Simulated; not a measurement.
# P_O (0) in a 72-atom cell of SnO2 (P4_2/mnm), part 2 of 2

Wanted: the geometry of P_O at charge 0 in SnO2 (P4_2/mnm), and the states that it brings. We take a cell of 72 host atoms with 1 O taken out and 1 P put in.

Plane-wave PAW DFT, r2SCAN; relaxation and single points of a defect supercell.

So far: The structure; Geometry, r2SCAN.

### 3. Single point on the relaxed structure

Level of this step: plane-wave PAW DFT, r2SCAN; single point of a neutral defect supercell on the structure relaxed with r2SCAN; PAW set soft_1.

Defect states can disperse in a cell of this size, so the energy is taken again at a 2×2×2 shifted mesh, on the relaxed structure. This run also reports how far each state near the gap is spread, and the spin density at the nuclei.

The sampling is now a 2×2×2 shifted mesh.

q0_M1.point/input.yaml reads:

```yaml
crystal:
  checkpoint: "../q0_M1.relax.run"
  host: checkpoint
basis:
  ecutwfc: 500
  xc_grid: 2
hamiltonian:
  xc: r2scan
  pseudopotentials: { kind: paw, paw: { folder: soft_1 } }
kpoints:
  mp_grid: { grid: [2, 2, 2], shift: [0.5, 0.5, 0.5] }
magnetization:
  spin_polarized: true
  initial_magnetization: 1
  spin_locking: { lock_magnetization: hard }
scf:
  occupations: { method: fermi_dirac, width: 0.01 }
  max_iter: 60
output:
  forces: true
  eigenvalues: true
  charged_corrections:
    epsilon: [4.6, 4.6, 4.91]
    static_epsilon: [13.48, 13.48, 10.42]
    defect_position: [0.402971, 0.597029, 0.5]
  eigenstates: { localisation: true }
  populations: true
  efg: {}
checkpoint:
  read: "../q0_M1.relax.run"
  write: "../q0_M1.point.run"
  compress: false
  write_wavefunctions: false
  write_every: 100000
```

Run with:

```
dft run input.yaml --threads 4 --pin off --max-ram 15073MiB --backend cpu --events-out ev --progress --plain --runs-dir out
```

Numbers of over 12 decimals in the logs are rounded to 6 here.

Log:

```text
[...]
crystal.checkpoint: the structure is that of <dir>, a `relax` run, at its step 17: its result, under r2scan at a charge of 0 e; 72 atoms read, 0 with a starting moment; crystal.structure_sha256 for this input is
Sn: output.efg is read without spin–orbit coupling, which moves field gradients at and beside such atoms by some per cent and up to a factor of two; PAW files take it under magnetization.noncollinear and magnetization.spin_orbit
[...]
Crystal: 72 atoms, lattice volume = 869.415 Å³
Basis set: ecut = 500 eV, 22119 PW (Γ), exchange–correlation on 144×144×144 points (8 copies of the dense FFT grid, shifted against one another)
Bands: 384, of which v1, the nominal top of the filled ones, is band 312 counted from 1 (311 counted from 0)
Symmetry: 1 space group operations
[...]
k-points: 4 of 8 (time reversal used)
[...]
Stability of the state it starts from, as read at its close in the collinear treatment: not read, because the mixer in use, unlike msr1, does not test its closes by its own steps (another_mixer); its run was given moments
Starting moments: Σ|m| = 1 μB on 72 of 72 sites; this step starts from the density that it was given
[...]
SCF iter   8: F=-172416.965790 eV  HF=-172416.965790 eV  |F-HF|=1.25e-9  |Δ(HF+E_count)|=   1.54e-8  Δρ=4.18e-7 (↑4.18e-7 ↓4.14e-7)  dr2=4.02e-9  dr2_τ=4.52e-11  dr2_m=3.51e-11  M=1.000 μB ∫|m|=1.158 μB  ethr=4.21e-12  ⟨swp⟩=4.0  Hψ=7336  notcnv=0
SCF 1 converged in 8 iterations: F = -172416.965790 eV  dr2 = 4.02e-9
[...]
this state was not tested for a lower state beside it, because the mixer in use, unlike msr1, does not test its closes by its own steps (another_mixer; see scf.mixing.algorithm and scf.lower_state_search)
SCF converged after 8 iterations
Magnetization: 1.0000 μB (312.0000 up, 311.0000 down)
Absolute magnetization: 1.1642 μB (∫|ρ↑−ρ↓|, with the PAW one-centre terms)
[...]
Per-site moments (μB) at R_I (Å): [(0.000441961, 0.840197), (-2.51500595589165e-5, 0.839017), (-0.000215835, 0.851590), [... 69 left out ...]
Free energy (F): -172416.965790 eV
[...]
Internal energy: -172416.965790 eV  (E = F + TS)
E sigma→0 (E₀):  -172416.965790 eV
Fermi energy:    10.714359 (↑ 10.960612, ↓ 10.614845) eV
[...]
--- Forces (eV/Å), atoms counted from 1 ---
  atom   1  Sn    -0.00354803     0.00154310    -0.00315431
  atom   2  Sn    -0.00106511     0.00015254     0.00013257
  [... 9 atoms left out ...]
  atom  12  O     -0.00330245    -0.00663451     0.00642207
  [... 12 atoms left out ...]
  atom  25  Sn     0.00214372     0.00677704    -0.00006739
  [... 2 atoms left out ...]
  atom  28  P     -0.00604333    -0.00825819    -0.00060524
  [... 1 atom left out ...]
  atom  30  O     -0.00356344    -0.00533376     0.00413739
  [... 5 atoms left out ...]
  atom  36  O     -0.00313999    -0.00275669    -0.00014215
  [... 8 atoms left out ...]
  atom  45  O     -0.00081016     0.00221248     0.00130747
  [... 16 atoms left out ...]
  atom  62  Sn     0.00350989     0.00507899    -0.00952988
  [... 2 atoms left out ...]
  atom  65  O      0.00179851     0.00230706    -0.00094734
  [... 2 atoms left out ...]
  atom  68  Sn    -0.00058096    -0.00370697     0.00906037
  [... 2 atoms left out ...]
  atom  71  O      0.00130136     0.00285724    -0.00510009
  [... 1 atom left out ...]
  max |Σ_I F_I| component: 1.66e-3 eV/Å
--- PAW observables at the nuclei: V_zz in 10²¹ V/m², potentials from the cell's mean, atoms counted from 1 ---
  [... 22 lines on atoms farther from the defect left out ...]
  atom  12  O  V_zz =    -9.896236   η = 0.1505   by run symmetry: allowed
            electrostatic potential = -627.353330 V   contact ρ = 2155.941193 e/Å³   contact ρ_s (e/Å³): all electrons +0.125719, valence +0.167197
  [... 24 lines on atoms farther from the defect left out ...]
  atom  25  Sn V_zz =   -22.265079   η = 0.4478   by run symmetry: allowed
[...]
atom  28  P  V_zz =   +10.970570   η = 0.0434   by run symmetry: allowed
[...]
atom  30  O  V_zz =    -9.998661   η = 0.1402   by run symmetry: allowed
[...]
atom  36  O  V_zz =    -9.997640   η = 0.1399   by run symmetry: allowed
[...]
atom  45  O  V_zz =    -9.796986   η = 0.0606   by run symmetry: allowed
[...]
atom  62  Sn V_zz =   -19.475424   η = 0.1688   by run symmetry: allowed
[...]
atom  65  O  V_zz =   -10.073914   η = 0.0874   by run symmetry: allowed
[...]
atom  68  Sn V_zz =   -19.504276   η = 0.1679   by run symmetry: allowed
[...]
atom  71  O  V_zz =   -10.072562   η = 0.0861   by run symmetry: allowed
[...]
--- Band table (eV; the first three rows and the last of 8) ---
[...]
[... further k-points left out ...]
--- Löwdin populations: 72 sites ---
  site symbol       q [e]    m [muB]
     0     Sn     12.1450     0.0006
     1     Sn     12.1312    -0.0001
  [... 9 atoms left out ...]
    11      O      6.8691     0.0223
  [... 12 atoms left out ...]
    24     Sn     12.3053    -0.0084
  [... 2 atoms left out ...]
    27      P      5.1723     0.8645
  [... 1 atom left out ...]
    29      O      6.8655     0.0172
  [... 5 atoms left out ...]
    35      O      6.8656     0.0171
  [... 8 atoms left out ...]
    44      O      6.8657     0.0037
  [... 16 atoms left out ...]
    61     Sn     12.3233    -0.0096
  [... 2 atoms left out ...]
    64      O      6.8678     0.0160
  [... 2 atoms left out ...]
    67     Sn     12.3235    -0.0096
  [... 2 atoms left out ...]
    70      O      6.8678     0.0159
  [... 1 atom left out ...]
  spilling = 0.005139 (of n_electrons = 623.000000)
```

Run time: 4.2 min. Hardware: 4 threads of Intel Xeon Platinum 8559C (Emerald Rapids), shared host; peak memory 8.1 GiB.

Under r2SCAN at a 2×2×2 shifted mesh the largest force component on this structure is 0.01 eV/Å.

States next to the filling edge at the first k-point, on the run's own zero (eigenstates.tsv). The participation number counts the atoms that a state is spread over, of 72; bands count from 0.

```tsv
spin	band	energy (eV)	occupation	participation	largest share on	share
down	305	8.561	1.00	31.0	O16	0.07
down	306	8.586	1.00	28.9	O58	0.08
down	307	8.612	1.00	36.1	O24	0.07
down	308	8.888	1.00	43.2	O21	0.04
down	309	9.484	1.00	9.5	P28	0.26
down	310	9.624	1.00	7.0	P28	0.34
down	311	11.592	0.00	3.9	P28	0.50
down	312	12.207	0.00	32.7	P28	0.14
down	313	13.618	0.00	55.6	Sn38	0.04
down	314	13.671	0.00	56.9	Sn8	0.04
down	315	13.821	0.00	68.1	Sn61	0.03
up	306	8.573	1.00	30.1	O58	0.08
up	307	8.600	1.00	35.1	O24	0.07
up	308	8.864	1.00	43.1	O21	0.03
up	309	9.360	1.00	9.8	P28	0.25
up	310	9.482	1.00	7.2	P28	0.34
up	311	9.820	1.00	3.2	P28	0.55
up	312	12.085	0.00	69.0	Sn7	0.02
up	313	13.593	0.00	65.2	Sn38	0.03
up	314	13.649	0.00	65.3	Sn8	0.03
up	315	13.798	0.00	69.3	Sn61	0.02
up	316	14.234	0.00	57.7	Sn25	0.04
```

Under r2SCAN at the first k-point of a 2×2×2 shifted mesh, the highest filled state is spin up, spread over 3 of 72 atoms, and the lowest empty one, 1.77 eV above it, is spin down, spread over 4 of 72 atoms.

Valence electrons by atom (Löwdin), nearest atoms first, with the excess over far atoms of the same element, which can also hold differences between inequivalent host sites (the log counts sites from 0):

```tsv
atom	distance from the centre (Å)	electrons	excess
P28	0.29	5.172	-
Sn62	2.26	12.323	0.187
Sn68	2.27	12.324	0.187
Sn25	2.39	12.305	0.169
O45	2.72	6.866	0.000
O65	2.97	6.868	0.002
O71	2.97	6.868	0.002
O30	3.02	6.866	-0.001
```

The largest moments in the atoms' spheres: P28 0.41, O9 0.03, O18 0.02, O12 0.02, O30 0.02, O36 0.02 μB.

Isotropic hyperfine couplings from the contact spin densities (Fermi contact term with core polarisation, no dipolar part), the largest:

```tsv
atom	isotope	distance from the centre (Å)	contact spin density (e/Å³)	A (MHz)
P28	31P	0.29	1.94	521.4
Sn68	119Sn	2.27	-1.02	252.7
Sn62	119Sn	2.26	-1.02	252.5
Sn25	119Sn	2.39	-0.765	190.0
Sn7	119Sn	3.63	-0.160	39.7
Sn55	119Sn	4.83	0.146	-36.2
Sn67	119Sn	4.84	0.146	-36.2
Sn13	119Sn	4.85	0.0991	-24.6
Sn1	119Sn	4.84	0.0990	-24.6
Sn61	119Sn	3.62	-0.0712	17.7
```

From the caveats of place-levels on the r2SCAN run of this state at a 2×2×2 shifted mesh, each cut to its opening words:

- charge 0 (1 μB): its displacements don't fall off away from the defect: farther atoms stand 0.049 Å off the host's places
- charge 0 (1 μB): flagged: stability check not made

### 4. Results

| Property | Result |
| --- | --- |
| charge | 0 |
| total moment | 1.00 μB, locked in the input |
| energy gained in the first finished relaxation of this state as set up | 5.52 eV, from the randomly displaced start |
| largest displacement from the ideal sites | 0.34 Å |
| neighbours of P28 | Sn 2.31, Sn 2.35, Sn 2.35, O 2.84, O 2.89, O 2.89, O 2.90, O 2.90 Å |
| move of P28 off its site | 0.29 Å |
| highest filled state at the first k-point | spin up, spread over 3 of 72 atoms |
| lowest empty state at the first k-point | 1.77 eV above it, spin down, spread over 4 of 72 atoms |
| largest contact hyperfine coupling | 521 MHz (31P, P28) |

At charge 0 the cell relaxes by 5.52 eV from its start (a figure that depends in part on that start) in its first finished relaxation; after the last one (r2SCAN) atoms stand up to 0.34 Å from the ideal sites; at the first k-point the highest filled state is spread over 3 of 72 atoms and the lowest empty one lies 1.77 eV above it. place-levels (r2SCAN) holds charge 0 at 1 μB, and puts (+1/0) at 1.89 eV and (0/−1) at 2.06 eV above the valence top, with a gap of 1.80 eV. The energy fell by 5.521 eV from the randomly displaced start; against the sites as typed, Sn25 ends farthest off, by 0.34 Å, once the mean shift is taken out. What this leaves open: r2SCAN makes the gap too small and tends to spread out bound carriers; spin–orbit coupling, which can matter with heavy atoms, is left out.

[Logs are printed without paths, hosts, clocks, repeated set-up lines and the standing remarks that a program may print on its own settings, such as how far it seeks lower states.]

[Hosts, paths, dates, database ids (printed as entryN), source tags and the programs' standing remarks are cut or masked in the printed files.]

[A defect's name tells the site on which it was built; relaxed atoms can leave that site.]

[For some hosts the program warned that the k-mesh of the response run may be too coarse for force constants and the static dielectric constant; such warnings are not shown here.]
